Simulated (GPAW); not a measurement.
# Cost against accuracy in the optics of CdF2

How far do the settings move the optical read-outs of CdF2?

Main program and level: GPAW 26.7.0; DFT, PBE, plane-wave PAW (GPAW data sets), scalar-relativistic, RPA, optical limit.

Report form: the programs' logs are mostly left out.

## 1. Starting point

It takes space group Fm-3m (No. 225, cubic). Conventional cell: a = 5.388 Å, b = 5.388 Å, c = 5.388 Å, α = 90.00°, β = 90.00°, γ = 90.00°. Nearest to Cd lie 8 F at 2.33 Å. F has 4 Cd at 2.33 Å nearest. Farther neighbours and most contacts between anions are not listed.

Structure file:

```cif
data_structure
_symmetry_space_group_name_H-M 'P 1'
_symmetry_Int_Tables_number 1
_cell_length_a 3.8099
_cell_length_b 3.8099
_cell_length_c 3.8099
_cell_angle_alpha 60.000
_cell_angle_beta 60.000
_cell_angle_gamma 60.000
_cell_volume 39.10
loop_
_atom_site_label
_atom_site_type_symbol
_atom_site_fract_x
_atom_site_fract_y
_atom_site_fract_z
_atom_site_occupancy
Cd1 Cd 0.00000 0.00000 0.00000 1
F2 F 0.75000 0.75000 0.75000 1
F3 F 0.25000 0.25000 0.25000 1
```

## 2. Ground state

First the ground state: is it a metal or has it a gap?

This step: DFT, PBE, plane-wave PAW (GPAW data sets), scalar-relativistic, ground state (GPAW 26.7.0).

Contents of gs.py:

```python
from ase import Atoms
from ase.dft.bandgap import bandgap
from gpaw import GPAW, PW, FermiDirac

atoms = Atoms(['Cd', 'F', 'F'],
              cell=[[0.000000000000, 2.694000000000, 2.694000000000],
                    [2.694000000000, 0.000000000000, 2.694000000000],
                    [2.694000000000, 2.694000000000, 0.000000000000]],
              scaled_positions=[[0.000000000000, 0.000000000000, 0.000000000000],
                                [0.750000000000, 0.750000000000, 0.750000000000],
                                [0.250000000000, 0.250000000000, 0.250000000000]],
              pbc=[True, True, True])
atoms.calc = GPAW(mode=PW(500), xc='PBE', kpts={'size': (7, 7, 7), 'gamma': True},
                  occupations=FermiDirac(0.05), maxiter=150, txt='gs.txt')
print('energy (eV)', atoms.get_potential_energy())
print('Fermi level (eV)', atoms.calc.get_fermi_level())
print('valence electrons', atoms.calc.get_number_of_electrons())
print('gap (eV)', bandgap(atoms.calc, output=None)[0])
print('direct gap (eV)', bandgap(atoms.calc, direct=True, output=None)[0])
atoms.calc.write('gs.gpw')
```

On the command line:

```sh
$ OMP_NUM_THREADS=1 python gs.py
```

It took 5.2 s on 1 thread of Arm Neoverse V2, shared host; peak memory 0.14 GiB.

This step gave:

* energy: -10.76 eV
* Fermi energy: 2.886 eV
* gap on the k-mesh: 3.127 eV
* direct gap on the mesh: 3.533 eV
* electrons: 26

There is a gap, 3.13 eV on this mesh (points off the mesh can give less), so no carriers' term is needed.

## 3. Bands for the response

At the fixed density, many empty bands are solved on the mesh of the response, since the spectrum sums over them.

This step: DFT, PBE, plane-wave PAW (GPAW data sets), scalar-relativistic, bands at fixed density (GPAW 26.7.0).

Contents of nscf.py:

```python
from ase.dft.bandgap import bandgap
from gpaw import GPAW, FermiDirac

calc = GPAW('gs.gpw').fixed_density(kpts={'size': (10, 10, 10), 'gamma': True}, nbands=40, convergence={'bands': 34},
                                    occupations=FermiDirac(0.001), txt='nscf.txt')
print('gap (eV)', bandgap(calc, output=None)[0])
print('direct gap (eV)', bandgap(calc, direct=True, output=None)[0])
print('top band over the Fermi level (eV)', min(calc.get_eigenvalues(kpt=k)[33] for k in range(len(calc.get_ibz_k_points()))) - calc.get_fermi_level())
calc.write('full.gpw', mode='all')
```

On the command line:

```sh
$ OMP_NUM_THREADS=1 python nscf.py
```

Wall time 34 s (1 thread); peak memory 0.18 GiB.

Read-outs, printed or worked out from the files:

| Item | Value |
| --- | --- |
| gap on the k-mesh | 3.078 eV |

## 4. Dielectric function, RPA

Transitions between filled and empty bands, summed over the zone, give the optical response, so mesh, band count and broadening shape it.

The induced potential is part of this response.

This step: DFT, PBE, plane-wave PAW (GPAW data sets), scalar-relativistic, RPA, optical limit (GPAW 26.7.0).

Contents of df.py:

```python
from gpaw.response.df import DielectricFunction

df = DielectricFunction('full.gpw', frequencies={'type': 'nonlinear', 'domega0': 0.03, 'omega2': 8},
                        ecut=60,
                        eta=0.2,
                        nbands=34,
                        txt='df.txt')
for direction in ['x']:
    df.get_dielectric_function(xc='RPA', direction=direction, filename=f'df_{direction}.csv')
```

On the command line:

```sh
$ OMP_NUM_THREADS=1 python df.py
```

Run time: 5.9 s. Hardware: 1 thread; peak memory 0.27 GiB.

Read-outs, printed or worked out from the files:

* electronic dielectric constant ε∞, mean over x, y and z (by symmetry where fewer were run): 2.629
* main peak of Im epsilon, first axis: 10.30 eV

The Im ε, E ∥ x has structure finer than the step of the table below, so its rows give means over 0.5 eV, whole bins alone (the curve runs from 0 to 21.9 eV). Peaks (eV: height): 5.66: 1.35, 6.33: 1.37, 10.31: 2.43, 12.42: 2.06, 13.69: 2.41, 20.95: 1.07.

Values under the direct gap are tails of Lorentzian lines. The Im ε, E ∥ x by photon energy; means over each step:

photon energy (eV), Im ε, E ∥ x and a bar:
```
      0.5       0.00 
      1.0       0.01 
      1.5       0.02 
      2.0       0.02 
      2.5       0.03 
      3.0       0.06 #
      3.5       0.12 #
      4.0       0.35 #####
      4.5       0.80 ###########
      5.0       0.96 #############
      5.5       1.20 ################
      6.0       1.15 ###############
      6.5       1.27 #################
      7.0       1.29 #################
      7.5       1.22 ################
      8.0       1.15 ###############
      8.5       1.05 ##############
      9.0       1.26 #################
      9.5       1.43 ###################
     10.0       2.15 #############################
     10.5       2.25 ##############################
     11.0       1.46 ###################
     11.5       1.21 ################
     12.0       1.58 #####################
     12.5       1.94 ##########################
     13.0       1.59 #####################
     13.5       2.10 ############################
     14.0       2.24 ##############################
     14.5       2.03 ###########################
     15.0       1.49 ####################
     15.5       1.11 ###############
     16.0       1.04 ##############
     16.5       0.85 ###########
     17.0       0.71 #########
     17.5       0.85 ###########
     18.0       0.86 ###########
     18.5       0.86 ###########
     19.0       0.84 ###########
     19.5       0.72 ##########
     20.0       0.81 ###########
     20.5       0.97 #############
     21.0       1.04 ##############
     21.5       0.89 ############
```

## 5. ALDA kernel

The adiabatic LDA kernel adds short-range exchange and correlation to the response; in crystals it binds no excitons.

This step: DFT, PBE, plane-wave PAW (GPAW data sets), scalar-relativistic, linear-response TDDFT with the ALDA kernel, optical limit (GPAW 26.7.0).

df.py, as its differences from that of step 4:

```diff
@@ -8,2 +8,2 @@
 for direction in ['x']:
-    df.get_dielectric_function(xc='RPA', direction=direction, filename=f'df_{direction}.csv')
+    df.get_dielectric_function(xc='ALDA', direction=direction, filename=f'df_{direction}.csv')
```

On the command line:

```sh
$ OMP_NUM_THREADS=1 python df.py
```

It took 7 s on 1 thread; peak memory 0.56 GiB.

Read-outs, printed or worked out from the files:

| Quantity | Value |
| --- | --- |
| electronic dielectric constant ε∞, mean over x, y and z (by symmetry where fewer were run) | 2.659 |
| main peak of Im epsilon, first axis | 13.71 eV |

The Im ε has structure finer than the step of the table below, so its rows give means over 1 eV, whole bins alone (the curve runs from 0 to 21.9 eV). Peaks (eV: height): base run 5.7: 1.35, 6.3: 1.37, 10.3: 2.43, 12.4: 2.06, 13.7: 2.41, 21.0: 1.07; ALDA kernel 5.7: 1.36, 6.3: 1.37, 10.2: 2.46, 12.4: 2.11, 13.7: 2.51, 17.6: 1.09, 20.8: 1.12.

The runs together. The Im ε by photon energy; means over each step:

| photon energy (eV) | base run | ALDA kernel |
| --- | --- | --- |
| 1 | 0.00948 | 0.00962 |
| 2 | 0.0233 | 0.0236 |
| 3 | 0.0590 | 0.0599 |
| 4 | 0.371 | 0.378 |
| 5 | 0.996 | 1.01 |
| 6 | 1.24 | 1.24 |
| 7 | 1.26 | 1.25 |
| 8 | 1.14 | 1.15 |
| 9 | 1.23 | 1.27 |
| 10 | 2.06 | 2.09 |
| 11 | 1.55 | 1.56 |
| 12 | 1.60 | 1.64 |
| 13 | 1.74 | 1.81 |
| 14 | 2.23 | 2.30 |
| 15 | 1.52 | 1.59 |
| 16 | 1.01 | 1.06 |
| 17 | 0.753 | 0.843 |
| 18 | 0.868 | 0.946 |
| 19 | 0.824 | 0.767 |
| 20 | 0.817 | 0.846 |
| 21 | 0.996 | 1.05 |

ε∞ goes from 2.63 to 2.66 and the main peak, at 10.3 eV before, now lies at 13.7 eV (another peak of like height takes the lead), at about the same cost with the bands' step included (this step alone took 7 s, against 5.9 s).

## 6. Results

```
electronic dielectric constant ε∞, mean over x, y and z (by symmetry where fewer were run) (RPA) : 2.63
main peak of Im epsilon, first axis                                                              : 10.3 eV
```

**Reading.** ε∞ moves in “ALDA kernel” (+1 %). On the mesh the gap is 3.08 eV and the least direct gap 3.53 eV, so on this mesh the band edges lie at different points. In the base spectrum excitons and phonon-assisted transitions are missing; PBE gaps are as a rule too small, which pulls the onset down and ε∞ up. The sum runs over mesh points, so small or evenly spaced maxima can still be ripples of the mesh. In this version of GPAW the matrix elements of the optical limit are incomplete, which can lower ε − 1 by up to a tenth where first-row anions or d states rule, and shift it by more in d metals.

[Machine, clock and banner lines and Python warnings are left out of the logs.]

[Logs are printed without paths, hosts, clocks, repeated set-up lines and the standing remarks that a program may print on its own settings, such as how far it seeks lower states.]

[Hosts, paths, dates, database ids (printed as entryN), source tags and the programs' standing remarks are cut or masked in the printed files.]
